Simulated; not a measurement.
# Monolayer ZrBr: surface electronic structure, part 2 of 2

Wanted: the bands by layer, the work function or ionisation potential, and valence spectra of monolayer ZrBr.

DFT, PBEsol, plane-wave PAW, default files, scalar-relativistic (the session's first sound run).

So far, work function, upper face (eV): step 3 (relaxing the atoms) 3.56.

## (4) Bands by layer (continued)

Regions along c: top from 12.1 to 17.6 Å, middle from 9.0 to 12.1 Å.

States with weight above 0.08 nearest the zero at S of the zone, within the window kept, -6.9 to 2.8 eV (levels that the program groups as degenerate share a row):

```tsv
E (eV)	weight, total	weight, top	weight, middle
-6.89	1.00	0.47	0.05
-5.37	1.00	0.43	0.14
-5.34	1.00	0.43	0.14
-4.48	1.00	0.47	0.06
-4.38	1.00	0.48	0.04
-2.19	1.00	0.15	0.69
-1.19	1.00	0.10	0.80
-1.13	1.00	0.13	0.73
0.11	1.00	0.23	0.54
0.81	1.00	0.17	0.65
```

States with weight above 0.08 nearest the zero at Γ of the zone, within the window kept, -6.9 to 2.8 eV (levels that the program groups as degenerate share a row):

```tsv
E (eV)	weight, total	weight, top	weight, middle
-2.28	1.00	0.18	0.65
-1.71	1.00	0.18	0.63
0.08	1.00	0.13	0.74
0.13	1.00	0.13	0.74
0.73	1.00	0.17	0.66
0.74	1.00	0.22	0.56
0.76	1.00	0.18	0.63
1.62	1.00	0.20	0.60
1.66	1.00	0.20	0.60
2.71	1.00	0.44	0.07
```

States with weight above 0.08 nearest the zero at N of the zone, within the window kept, -6.9 to 2.8 eV (levels that the program groups as degenerate share a row):

```tsv
E (eV)	weight, total	weight, top	weight, middle
-6.89	1.00	0.47	0.05
-5.37	1.00	0.43	0.14
-5.33	1.00	0.43	0.14
-4.52	1.00	0.47	0.06
-4.42	1.00	0.48	0.04
-2.19	1.00	0.15	0.69
-1.18	1.00	0.10	0.80
-1.11	1.00	0.14	0.73
0.11	1.00	0.23	0.54
0.78	1.00	0.17	0.65
```

States with weight above 0.08 nearest the zero at P of the zone, within the window kept, -6.9 to 2.8 eV (levels that the program groups as degenerate share a row):

```tsv
E (eV)	weight, total	weight, top	weight, middle
-6.89	1.00	0.47	0.05
-5.37	1.00	0.43	0.14
-5.33	1.00	0.43	0.14
-4.52	1.00	0.47	0.06
-4.42	1.00	0.48	0.04
-2.19	1.00	0.15	0.69
-1.18	1.00	0.10	0.80
-1.11	1.00	0.14	0.73
0.11	1.00	0.23	0.54
0.78	1.00	0.17	0.65
```

The largest force component on a free atom is 0.076 eV/Å. The relaxation held a dispersion term that this run leaves out, so the two needn't agree; the term doesn't enter the levels. At the Fermi level the DOS is 0.80 states/eV a cell, and on the broadened curves Zr 4d holds 94 % of the total there.

## (5) With spin–orbit coupling

This step: DFT, PBEsol, plane-wave PAW, default files, with spin-orbit coupling.

Spin–orbit coupling splits and shifts levels of heavy atoms, so the bands are solved again with spinors.

The input, input.yaml:

```yaml
crystal:
  lattice:
    - [3.5312090017, 2.0e-10, 0.0]
    - [1.753472493, 3.0650891064, 0.0]
    - [0.0, 0.0, 21.1012299776]
  atoms:
    - { symbol: Br, position: [0.7797404019, 0.7797404019, 0.6415518987] }
    - { symbol: Zr, position: [0.445805338, 0.445805338, 0.5545199399] }
    - { symbol: Zr, position: [0.111757128, 0.111757128, 0.4454800601] }
    - { symbol: Br, position: [0.7778220641, 0.7778220641, 0.3584481013] }
kpoints:
  mp_grid: { grid: [12, 12, 1] }
  band_path:
    path:
      - [[0.5, 0.0, 0.0], [0.0, 0.0, 0.0], [0.5, 0.5, 0.0]]
      - [[0.5, -0.5, 0.0], [0.0, 0.0, 0.0]]
    npoints: 20
scf:
  occupations: { method: fermi_dirac, width: 0.05 }
  n_extra_bands: 16
hamiltonian:
  xc: pbesol
  pseudopotentials: { kind: paw_fr }
output:
  forces: true
  write_potential: true
  volumetric_format: []
  fatbands: true
magnetization:
  noncollinear: true
  spin_orbit: true
```

Started as:

```console
dft run input.yaml --threads 2 --pin off --max-ram 4096MiB --backend cpu --events-out ev --progress --plain --runs-dir out
```

The job ended after 3.6 min (2 threads of Arm Neoverse V2, shared host; peak memory 1.3 GiB).

This step gave:

- free energy: -13736.7432 eV
- energy at zero smearing: -13736.7404 eV
- smearing term TS: 0.005682 eV
- Fermi energy: 2.481 eV
- work function, upper face: 3.551 eV
- work function, lower face: 3.551 eV

Electronic bands along the path, in eV, zero at the Fermi level; # counts the bands kept:

```tsv
point	#13	#14	#15	#16	#17	#18	#19	#20
S	-1.13	-1.13	0.10	0.10	0.82	0.82	3.02	3.02
halfway	-0.85	-0.85	0.43	0.43	0.54	0.54	1.26	1.26
Γ	0.08	0.08	0.14	0.14	0.69	0.69	0.76	0.76
halfway	-0.83	-0.83	0.41	0.41	0.56	0.56	1.26	1.26
N	-1.11	-1.11	0.11	0.11	0.79	0.79	3.03	3.03
jump to P	-1.11	-1.11	0.11	0.11	0.79	0.79	3.03	3.03
halfway	-1.16	-1.16	0.92	0.92	1.26	1.26	1.43	1.43
Γ	0.08	0.08	0.14	0.14	0.69	0.69	0.76	0.76
```

Side by side:

```tsv
quantity	this run	base run	difference
work function, upper face (eV)	3.5513	3.5579	-0.00660
work function, lower face (eV)	3.5513	3.5579	-0.00660
```

Of the bands kept, 2 cross the Fermi level on this path (spinor bands, one electron each).

## (6) Before relaxation

This step: DFT, PBEsol, plane-wave PAW, default files, scalar-relativistic.

The unrelaxed cell shows how much of the result comes from relaxation.

The input, input.yaml:

```yaml
crystal:
  lattice:
    - [3.531209002, 0.0, 0.0]
    - [1.753472493, 3.065089106, 0.0]
    - [0.0, 0.0, 21.1012299776]
  atoms:
    - { symbol: Br, position: [0.780086543, 0.780086543, 0.644570482] }
    - { symbol: Zr, position: [0.44598728, 0.44598728, 0.555279488] }
    - { symbol: Zr, position: [0.111575186, 0.111575186, 0.444720512] }
    - { symbol: Br, position: [0.777475923, 0.777475923, 0.355429518] }
kpoints:
  mp_grid: { grid: [12, 12, 1] }
scf:
  occupations: { method: fermi_dirac, width: 0.05 }
  n_extra_bands: 8
hamiltonian:
  xc: pbesol
  pseudopotentials: { kind: paw }
output:
  forces: true
  write_potential: true
  volumetric_format: []
  efg: { contact_densities: true }
  dos:
    projected: true
    de: 0.05
    e_range: [-30, 12]
    method: { smearing: { sigma: 0.15, scheme: gaussian } }
  eigenstates:
    kpoints:
      - [0.5, 0.0, 0.0]
      - [0.45833333, 0.0, 0.0]
      - [0.41666667, 0.0, 0.0]
      - [0.375, 0.0, 0.0]
      - [0.33333333, 0.0, 0.0]
      - [0.29166667, 0.0, 0.0]
      # [... 38 more points ...]
      - [0.04545455, -0.04545455, 0.0]
      - [0.02272727, -0.02272727, 0.0]
    e_range: [-8.0, 4.0]
    unfold:
      supercell_matrix: [[1, 0, 0], [0, 1, 0], [0, 0, 1]]
      layers:
        axis: 3
        edges: [0.165867, 0.427715, 0.572285, 0.572759, 0.834133]
```

It took 17 s on 2 threads; peak memory 0.62 GiB; 33 s of CPU time.

Numbers from this step:

* free energy: -13734.3550 eV
* energy at zero smearing: -13734.3519 eV
* smearing term TS: 0.006272 eV
* Fermi energy: 2.449 eV
* share of occupied states in no projected shell: 0.0081 of the occupied states in the window
* DOS at the Fermi level: 0.8558 states/eV/cell
* work function, upper face: 3.605 eV
* work function, lower face: 3.605 eV

A(k,E), total over k along the path and E. Zero: Fermi level.

Values in eV⁻¹, 12 rows by 16 columns, each cell a mean:
```
1.4 2.3 1.3 1.2 1.1 1.2 1.7 2.3 0.6 2.1 2.7 1.8 0.5 1.6 1.1 1.1
0.2 1.7 2.6 2.2 2.2 2.3 2.6 0.3 0.2 0.2 1.5 2.4 2.7 1.7 2.1 2.2
1.3 1.9 2.9 3.6 3.6 3.2 2.1 1.5 1.4 2.0 1.4 1.2 1.6 3.0 3.6 3.7
0.9 0.4 0.9 1.7 1.7 1.4 0.4 0.8 0.9 0.2 0.2 0.2 0.2 0.3 1.4 1.7
2.1 1.6 0.8 0.3 0.2 0.5 1.4 2.0 2.1 2.1 2.1 2.1 2.1 1.6 0.5 0.2
1.2 1.6 1.9 1.9 1.8 1.9 1.8 1.2 1.1 1.1 1.1 1.1 1.2 1.6 1.9 1.8
0.1 0.1 0.2 0.4 0.6 0.2 0.1 0.1 0.1 0.1 0.1 0.1 0.1 0.1 0.2 0.6
0.8 1.7 2.1 3.6 4.0 2.4 1.8 0.8 0.5 0.1 0.1 0.1 0.1 1.0 2.5 4.0
1.6 0.7 1.3 0.6 0.2 1.7 0.6 1.6 2.0 2.1 0.9 0.8 1.9 1.5 1.7 0.2
2.0 2.8 2.6 0.8 0.6 1.6 3.4 2.0 2.0 2.2 3.5 3.6 2.8 3.8 1.3 0.6
1.8 1.5 0.6 1.5 1.6 0.9 0.9 2.0 1.6 2.0 2.1 2.1 1.8 0.3 1.0 1.6
0.4 0.1 0.0 0.1 0.1 0.0 0.1 0.3 0.6 0.3 0.1 0.1 0.1 0.0 0.1 0.1
```
Columns: k along the path (Å⁻¹) from 0 to 3.83 (not evenly spaced); rows upwards: E (eV) from -7.7 to 2.76.

Peaks of A(k,E) at the labelled points: for each region the eleven nearest the zero at most, each over 6 % of that point's highest, and the highest may be left out; weight and spread sum the levels within three half widths or 0.3 eV, so near peaks share levels. Peaks of the spectral function, the first 40 of 84 rows:

```tsv
point	weight on	E (eV)	A (1/eV)	weight near the peak	rms spread of levels (eV)
S	total	-6.8	7.987	2	0.001
S	total	-5.28	7.554	2	0.019
S	total	-4.3	6.115	2	0.045
S	total	-2.2	4.054	1	0
S	total	-1.22	7.954	2	0.002
S	total	0.08	4.07	1	0
S	total	0.78	4.05	1	0
S	top	-6.8	3.797	0.951	0.001
S	top	-5.28	3.283	0.869	0.019
S	top	-4.28	2.908	0.953	0.045
S	top	-2.2	0.611	0.149	0
S	top	-1.22	0.953	0.238	0.002
S	top	0.08	0.902	0.223	0
S	top	0.78	0.718	0.176	0
S	middle	-5.28	0.973	0.258	0.019
S	middle	-2.2	2.817	0.697	0
S	middle	-1.22	6.021	1.517	0.002
S	middle	0.08	2.253	0.551	0
S	middle	0.78	2.596	0.643	0
Γ	total	-6.44	4.114	1	0
Γ	total	-6.02	4.147	1	0
Γ	total	-3.58	11.15	4	0.055
Γ	total	-2.4	4.122	1	0
Γ	total	-1.78	4.07	1	0
Γ	total	0.12	7.472	2	0.026
Γ	total	0.68	11.55	3	0.017
Γ	total	1.62	7.514	2	0.023
Γ	total	2.7	4.202	1	0
Γ	top	-6.44	1.494	0.361	0
Γ	top	-6.02	1.748	0.424	0
Γ	top	-3.58	5.138	1.843	0.055
Γ	top	-2.4	0.758	0.179	0
Γ	top	-1.78	0.747	0.181	0
Γ	top	0.12	0.973	0.255	0.026
Γ	top	0.68	2.176	0.564	0.017
Γ	top	1.62	1.503	0.399	0.023
Γ	top	2.7	1.788	0.437	0
Γ	middle	-6.44	1.114	0.275	0
Γ	middle	-6.02	0.639	0.149	0
Γ	middle	-3.62	0.926	0.309	0.054
```

Maxima picked by a test of local sharpness, so broad peaks and shoulders can be missing; peaks within 0.45 eV of a curve's cut are left out. Valence peaks, by row:

```tsv
photon energy (eV)	binding energy (eV)	height (% of the maximum within 13 eV)	main shell	its share (%)
100	27.55	115	Zr 4p	98.25
100	16.75	212	Br 4s	98.28
100	5.35	100	Br 4p	82.61
100	4.4	55.98	Br 4p	90.55
100	2.05	36.88	Zr 5s	34.94
100	1.15	36.33	Zr 4d	49.99
900	27.55	234.1	Zr 4p	99.49
900	16.75	60.41	Br 4s	93.3
900	5.3	100	Br 4p	85.66
900	4.35	60.37	Br 4p	87.23
900	2	49.61	Zr 4d	71.88
900	1.15	63.94	Zr 4d	83.14
1487	27.55	262.3	Zr 4p	99.56
1487	16.75	71.81	Br 4s	94.88
1487	5.3	100	Br 4p	88.14
1487	4.35	59.97	Br 4p	90.35
1487	2	39.51	Zr 4d	61.84
1487	1.15	48.08	Zr 4d	75.76
5415	27.55	324.3	Zr 4p	99.49
5415	16.75	164.9	Br 4s	97.58
5415	5.35	100	Br 4p	86.78
5415	4.4	57.27	Br 4p	92.99
5415	2.05	29.78	Br 4p	35.76
5415	1.15	27.63	Zr 4d	40.28
```

From the Fermi level. Planar mean, electrostatic potential against z:

z (Å), planar mean, electrostatic potential (eV) and a bar from the least value:
```
      0.0        3.6 ##############################
      0.5        3.6 ##############################
      1.0        3.6 ##############################
      1.5        3.6 ##############################
      2.0        3.6 ##############################
      2.5        3.6 ##############################
      3.0        3.6 ##############################
      3.5        3.6 ##############################
      4.0        3.6 ##############################
      4.5        3.6 ##############################
      5.0        3.6 ##############################
      5.5        3.5 ##############################
      6.0        3.2 #############################
      6.5        1.5 ###########################
      7.0       -6.5 #############
      7.5      -12.6 ###
      8.0       -8.1 ###########
      8.5       -4.3 #################
      9.0      -11.9 ####
      9.5      -14.5 
     10.0       -6.5 #############
     10.5       -1.0 ######################
     11.0       -4.6 ################
     11.5      -13.4 ##
     12.0      -13.3 ##
     12.5       -5.4 ###############
     13.0       -6.5 #############
     13.5      -12.6 ###
     14.0       -8.5 ##########
     14.5        0.8 #########################
     15.0        3.0 #############################
     15.5        3.5 ##############################
     16.0        3.6 ##############################
     16.5        3.6 ##############################
     17.0        3.6 ##############################
     17.5        3.6 ##############################
     18.0        3.6 ##############################
     18.5        3.6 ##############################
     19.0        3.6 ##############################
     19.5        3.6 ##############################
     20.0        3.6 ##############################
     20.5        3.6 ##############################
```

Spectra as before, but with a recipe of its own (widths, and in some runs the light), which changes peak heights and what is resolved: Gaussian 0.15 eV, Lorentzian 0.1 eV plus 0.05 times the binding energy, linear light, analyser at 0°, emission 0° from the normal, Fermi edge at 300 K; some photon energies differ too.

Levels are drawn here with a half width of 0.08 eV, so heights of A(k,E) don't compare between steps with other widths.

The two runs compared:

```tsv
quantity	this run	base run	difference
work function, upper face (eV)	3.605	3.5579	0.0471
work function, lower face (eV)	3.605	3.5579	0.0471
DOS at the Fermi level (states/eV/cell)	0.8558	0.801	0.0548
```

The two runs differ clearly in the work function, upper face: 3.60 eV against 3.56 eV.

## (7) Other settings

This step: DFT, PBEsol, plane-wave PAW, default files, scalar-relativistic; changed: basis.xc_grid = 2, hamiltonian.pseudopotentials = {"kind": "nc", "accuracy": "standard"}, basis.ecutwfc = "250 eV".

Other settings are tried.

The input, input.yaml:

```yaml
crystal:
  lattice:
    - [3.5312090017, 2.0e-10, 0.0]
    - [1.753472493, 3.0650891064, 0.0]
    - [0.0, 0.0, 21.1012299776]
  atoms:
    - { symbol: Br, position: [0.7797404019, 0.7797404019, 0.6415518987] }
    - { symbol: Zr, position: [0.445805338, 0.445805338, 0.5545199399] }
    - { symbol: Zr, position: [0.111757128, 0.111757128, 0.4454800601] }
    - { symbol: Br, position: [0.7778220641, 0.7778220641, 0.3584481013] }
kpoints:
  mp_grid: { grid: [12, 12, 1] }
scf:
  occupations: { method: fermi_dirac, width: 0.05 }
  n_extra_bands: 8
hamiltonian:
  xc: pbesol
  pseudopotentials: { kind: nc, accuracy: standard }
output:
  forces: true
  write_potential: true
  volumetric_format: []
  dos:
    projected: true
    de: 0.05
    e_range: [-30, 12]
    method: { smearing: { sigma: 0.15, scheme: gaussian } }
basis:
  xc_grid: 2
  ecutwfc: "250 eV"
```

Wall time 6.2 s (2 threads); peak memory 0.34 GiB.

Residual by cycle:

cycle, log10 residual and a bar from the least value:
```
        1        0.9 ##########################
        2        2.3 ##############################
        3        0.5 #########################
        4       -0.4 #######################
        5       -2.3 #################
        6       -3.1 ###############
        7       -3.3 ###############
        8       -3.6 ##############
        9       -3.9 #############
       10       -5.4 #########
       11       -7.9 ##
       12       -8.7
```

The run finished with changed settings (basis.xc_grid = 2, hamiltonian.pseudopotentials = {"kind": "nc", "accuracy": "standard"} and basis.ecutwfc = "250 eV"); it serves as a test.

The two runs compared:

```tsv
quantity	this run	sound run	difference
smearing term TS (eV)	0.0052734	0.0057123	-4.4e-4
Fermi energy (eV)	2.5429	2.4759	0.0670
share of occupied states in no projected shell (of the occupied states in the window)	0.0089	0.0082	7.0e-4
DOS at the Fermi level (states/eV/cell)	0.7489	0.801	-0.0521
work function, upper face (eV)	3.6035	3.5579	0.0456
work function, lower face (eV)	3.6035	3.5579	0.0456
```

One result that differs is the work function, upper face, 3.60 eV against 3.56 eV.

## (8) Summary of results

```
work function                                                                 : 3.56 eV
Zr 4d centre of the filled part above −10 eV, from the plotted curve, layer 3 : -2.37 eV
```

In words: The Fermi level of monolayer ZrBr lies 3.56 eV below the vacuum. At 1486.7 eV the valence spectrum has its highest listed peaks within 13 eV at 1.1 eV (Zr 4d), 1.9 eV (Zr 4d), 4.5 eV (Br 4p) and 5.4 eV (Br 4p), and the deeper Zr 4p line at 27.4 eV is higher still (without the spin–orbit splitting that a measurement shows). The shell named is the one with most of the intensity, cross sections included, not always the one with most states there. In the main run, from 1486.7 eV towards hard X-rays the Br 4s share grows by 9 points, as its cross section falls more slowly with photon energy than those of the shells it gains on. With spin-orbit coupling on, the work function stays within 0.02 eV. With the starting positions, the work function moves from 3.56 to 3.60 eV. The structure comes from a computed Materials Project entry, not from a measurement. The in-plane lattice is the parent's, not this functional's own. Small or evenly spaced maxima in the DOS and spectra can be ripples of the k-mesh.

[Logs are printed without paths, hosts, clocks, repeated set-up lines and the standing remarks that a program may print on its own settings, such as how far it seeks lower states.]

[Hosts, paths, dates, database ids (printed as entryN), source tags and the programs' standing remarks are cut or masked in the printed files.]

[Maps of the electrostatic potential energy from the program leave out the sawtooth potential of an applied field or a dipole correction, so their vacuum need not be flat; work functions include it.]
